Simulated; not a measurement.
**Screening in BaZrS3 (Pnma)**

Wanted: ε∞ of BaZrS3 (Pnma) from perturbation theory, a sum over states and the RPA step of G0W0, with cost.

Program: an electronic-structure code. Level of theory: linear response on PBE, plane waves, PAW. Results are calculated unless marked as measured.

Most raw output is cut from this account.

## Step 1: Set-up

Symmetry: Pnma, No. 62, orthorhombic system. The conventional cell has a = 7.054 Å, b = 9.974 Å, c = 7.061 Å, α = 90.00°, β = 90.00°, γ = 90.00°. Nearest to Ba lie 10 S at 3.14 to 3.96 Å. Nearest to Zr lie 6 S at 2.54 to 2.55 Å. Nearest to S lie 2 Zr at 2.54 Å and 4 Ba at 3.14 to 3.96 Å. Nearest to S lie 2 Zr at 2.55 Å and 3 Ba at 3.15 to 3.44 Å. Farther neighbours and most contacts between anions are not listed.

Geometry: measured lattice cell, ions relaxed with PBE; the structure entry is the Materials Project's. The runs that relaxed it are not among those shown. Spin-orbit coupling is left out unless a step names it. The default PAW set here is soft_2. Its files were made with PBE.

## Step 2: Response to a homogeneous field

The response to a uniform field gives ε∞, a yardstick for the screening that GW builds on its mesh.

This step: dielectric response by perturbation theory, PBE, plane waves, PAW.

Input file input.yaml:

```yaml
crystal:
  lattice:
    - [7.054, 0.0, 0.0]
    - [0.0, 9.9736, 0.0]
    - [0.0, 0.0, 7.061]
  atoms:
    - { symbol: Ba, position: [0.0467139228, 0.25, 0.0083856206] }
    - { symbol: Ba, position: [0.4532860772, 0.75, 0.5083856206] }
    - { symbol: Ba, position: [0.5467139228, 0.25, 0.4916143794] }
    - { symbol: Ba, position: [0.9532860772, 0.75, 0.9916143794] }
    - { symbol: Zr, position: [0.0, 0.0, 0.5] }
    - { symbol: Zr, position: [0.5, 0.0, 0.0] }
    - { symbol: Zr, position: [0.5, 0.5, 0.0] }
    - { symbol: Zr, position: [0.0, 0.5, 0.5] }
    - { symbol: S, position: [0.9940911329, 0.25, 0.5669055681] }
    - { symbol: S, position: [0.5059088671, 0.75, 0.0669055681] }
    - { symbol: S, position: [0.4940911329, 0.25, 0.9330944319] }
    - { symbol: S, position: [0.0059088671, 0.75, 0.4330944319] }
    - { symbol: S, position: [0.2103586645, 0.9652862086, 0.7887166129] }
    - { symbol: S, position: [0.2896413355, 0.0347137914, 0.2887166129] }
    - { symbol: S, position: [0.7103586645, 0.5347137914, 0.7112833871] }
    - { symbol: S, position: [0.7896413355, 0.4652862086, 0.2112833871] }
    - { symbol: S, position: [0.7896413355, 0.0347137914, 0.2112833871] }
    - { symbol: S, position: [0.7103586645, 0.9652862086, 0.7112833871] }
    - { symbol: S, position: [0.2896413355, 0.4652862086, 0.2887166129] }
    - { symbol: S, position: [0.2103586645, 0.5347137914, 0.7887166129] }
kpoints:
  mp_grid: { grid: [4, 2, 4] }
hamiltonian:
  xc: pbe
scf:
  occupations: { method: fixed }
dielectric: {}
```

Run with:

```bash
> dft run input.yaml --threads 32 --pin off --max-ram 129024MiB --backend cuda --events-out ev --progress --plain --runs-dir out --devices 1 --max-vram 157GiB  # rebuilt from the run's record
```

Run time: 13 s. Hardware: 1 × NVIDIA GB200 with 32 threads of Arm Neoverse V2, shared host; peak memory 9.8 GiB; 2.9 min of CPU time.

Numbers from this step:

```
stated error of ε∞ : 0.075
```

One over ε∞ averages 0.10, well under the quarter of exact exchange in PBE0, which by this rule of thumb may open the gap too far.

High-frequency dielectric tensor:

```
9.65 0.00 0.00
0.00 9.64 0.00
0.00 0.00 9.47
```

Born effective charge (e), principal values of the symmetric part by kind of site:

```
atom  atoms with these values    low  middle   high   mean
 Ba1                        4   2.50    2.70   2.95   2.72
 Zr5                        4   7.62    7.83   7.91   7.78
  S9                        4  -6.30   -2.26  -1.95  -3.50
 S13                        8  -6.23   -2.17  -2.09  -3.50
```

In full for Ba1:

```
 2.70  0.00 -0.23
 0.00  2.70  0.00
-0.22  0.00  2.74
```

## Step 3: Independent-particle spectrum

The independent-particle spectrum shows where the oscillator strength lies, before excitons and local fields.

This step: independent-particle optics on PBE, plane waves, PAW.

Changes to input.yaml since step 2:

```diff
@@ -32,2 +32,4 @@
   occupations: { method: fixed }
-dielectric: {}
+  n_extra_bands: 340
+output:
+  optics: { e_range: [0, 25], de: 0.1, sigma: 0.2 }
```

Run time: 19 s. Hardware: 1 × NVIDIA GB200 with 32 threads; peak memory 13 GiB; 3.1 min of CPU time.

Numbers from this step:

```
ε∞ without local fields (xx, yy, zz)                                   : 10.31, 10.33, 10.20
electrons in the f-sum (xx, yy, zz)                                    : 143.3, 143.4, 143.4
bands in the explicit sum (the static value is completed to all bands) : 420
```

The sum gives ε∞ = 10.31, 10.33 and 10.20 without local fields.

The ε₂ has structure finer than the step of the table below, so its rows give means over 1 eV, whole bins alone (the curve runs from 0 to 25 eV). Peaks (eV: height): xx 3.1: 11.4, 6.6: 7.26; yy 3.1: 12.0, 6.5: 8.14; zz 3.0: 12.0, 6.5: 7.37.

Independent particles, no local fields, Gaussian width 0.2 eV. The ε₂ by photon energy; means over each step:

```
photon energy (eV)     xx     yy     zz
                 1   1.25   1.13  0.931
                 2   6.98   6.84   6.69
                 3   10.1   10.5   10.3
                 4   5.48   5.78   5.58
                 5   5.64   5.22   5.95
                 6   6.08   6.36   6.45
                 7   6.08   6.33   5.74
                 8   4.38   4.69   4.88
                 9   3.35   3.24   3.40
                10   2.37   2.22   2.15
                11   1.91   1.86   1.91
                12   1.79   1.75   1.74
                13   1.97   1.94   1.89
                14   1.64   1.56   1.57
                15   1.43   1.35   1.41
                16   1.52   1.58   1.52
                17   2.09   2.03   2.06
                18   1.47   1.54   1.48
                19  0.711  0.738  0.684
                20  0.410  0.400  0.402
                21  0.319  0.311  0.321
                22  0.229  0.224  0.233
                23  0.199  0.195  0.215
                24  0.163  0.166  0.173
```

Independent particles, no local fields, Gaussian width 0.2 eV. The loss function by photon energy; read off at these points:

```
photon energy (eV)       xx       yy       zz
               0.0        0        0        0
               1.0  0.00155  0.00161  0.00142
               2.0   0.0438   0.0418   0.0422
               3.0   0.0637   0.0592   0.0624
               4.0    0.182    0.181    0.193
               5.0    0.110    0.115    0.108
               6.0    0.145    0.136    0.144
               7.0    0.169    0.161    0.180
               8.0    0.228    0.205    0.192
               9.0    0.279    0.288    0.241
              10.0    0.410    0.420    0.438
              11.0    0.529    0.531    0.522
              12.0    0.557    0.562    0.584
              13.0    0.459    0.475    0.505
              14.0    0.597    0.664    0.636
              14.5    0.741    0.672    0.711
              15.0    0.670    0.730    0.681
              16.0    0.587    0.562    0.586
              17.0    0.416    0.461    0.444
              18.0    0.583    0.563    0.568
              19.0    0.677    0.680    0.710
              20.0     1.74     1.73     1.81
              21.0     2.85     3.01     2.91
              21.5     4.06     4.20     3.92
              21.6     3.97     4.23     3.83
              22.0     3.43     3.36     3.27
              23.0     1.89     1.79     1.86
              24.0     1.10     1.17     1.20
              25.0    0.613    0.570    0.599
```

## Step 4: RPA screening from the G0W0 run

G0W0 replaces the xc potential by the self-energy, built once from these orbitals. Only a window of levels is corrected, while the sums run over the empty bands that the input names.

This step: G0W0 on PBE, plane waves, PAW.

Changes to input.yaml since step 3:

```diff
@@ -27,3 +27,3 @@
 kpoints:
-  mp_grid: { grid: [4, 2, 4] }
+  mp_grid: { grid: [2, 2, 2] }
 hamiltonian:
@@ -32,4 +32,7 @@
   occupations: { method: fixed }
-  n_extra_bands: 340
-output:
-  optics: { e_range: [0, 25], de: 0.1, sigma: 0.2 }
+gw:
+  n_empty_bands: 1482
+  ecut_chi: 120.0
+  qp_bands: [v2, c2]
+  qp_kpoints: band_edges
+  screening: { model: contour_deformation }
```

The job ended after 24 s (1 × NVIDIA GB200 with 32 threads; peak memory 6.7 GiB; 86 s of CPU time).

This step gave:

```
bands summed                                 : 1562
RPA ε∞ on this mesh (eigenvalues)            : 11.57, 12.65, 14.72
plane waves in the screening matrix          : 1465
G0W0 gap on the mesh                         : 1.793 eV
k of the valence top                         : 0, 0, 0
k of the conduction bottom                   : 0, 0, 0
starting gap on the mesh                     : 0.9741 eV
least direct G0W0 gap on the computed points : 1.793 eV
```

The gap on the mesh goes from 0.97 eV to 1.79 eV, a correction of +0.82 eV. Between the two edge states, bare exchange in place of the xc potential would open the gap by 7.35 eV, and correlation takes back 6.53 eV.

Mean over the mesh in bins of 0.25 1/Å. Table of static inverse dielectric function, diagonal by length of q+G:

```
length of q+G (Å⁻¹)  static inverse dielectric function, diagonal
               0.31                                         0.149
               0.51                                         0.193
               0.71                                         0.249
               1.00                                         0.333
               1.28                                         0.418
               1.51                                         0.482
               1.77                                         0.552
               2.01                                         0.613
               2.27                                         0.673
               2.51                                         0.719
               2.77                                         0.761
               2.99                                         0.792
               3.23                                         0.821
               3.50                                         0.850
               3.75                                         0.873
               4.01                                         0.894
               4.24                                         0.911
               4.49                                         0.928
               4.74                                         0.942
               5.00                                         0.954
               5.25                                         0.963
               5.49                                         0.971
```

## Step 5: The values together

Times are wall times on 1 × NVIDIA GB200 with 32 threads of Arm Neoverse V2, shared host, good to a factor of about two.

```
                                          method                            mesh  ε∞, low  middle   high   mean  time
perturbation theory (local fields and xc kernel)  4×2×4 (response on 384 points)     9.47    9.64   9.65   9.59  13 s
               sum over states (no local fields)                           4×2×4    10.20   10.31  10.33  10.28  19 s
           RPA with local fields, on the GW mesh                           2×2×2    11.57   12.65  14.72  12.98  24 s
```

## Step 6: Summary of results

| Property | Result |
| --- | --- |
| perturbation theory (local fields and xc kernel) | 9.47, 9.64, 9.65 |
| sum over states (no local fields) | 10.20, 10.31, 10.33 |
| RPA with local fields, on the GW mesh | 11.57, 12.65, 14.72 |

**Reading.** Mean Born effective charge: Ba1 2.72, Zr5 7.78, S9 -3.50, S13 -3.50 e. The most distinct maxima of the ε₂ (xx) lie at 3.1 and 6.6 eV, the highest at 3.1 eV. The loss function (xx) has its highest peak at 21.5 eV. The sum without local fields gives 10.28 in the mean against 9.59 by perturbation theory; local fields lower ε∞ and the xc kernel gives part of it back, though the sum also carries the error of its own mesh. The RPA values on the 2×2×2 mesh average 1.35 times those of perturbation theory (means 12.98 and 9.59, which can hide unlike anisotropies). Without the xc kernel RPA should lie a little lower; it lies higher here. Perturbation theory sums its response on a denser mesh of its own, so the coarser sum of the GW run is the likely cause. PBE usually puts the gap too low, which tends to raise ε∞. Ions are clamped, so the lattice part of the static constant is not in these numbers.

[Paths, hosts, dates, memory and timing lines, banners, echoed tables and standing remarks are left out of the program output.]

[Logs are printed without paths, hosts, clocks, repeated set-up lines and the standing remarks that a program may print on its own settings, such as how far it seeks lower states.]

[Runs of the session that timed out or met a known fault of the program may be left out.]

[Cells called generated may have been cut or substituted from an entry of the Crystallography Open Database or the Materials Project.]

[Hosts, paths, dates, database ids (printed as entryN), source tags and the programs' standing remarks are cut or masked in the printed files.]
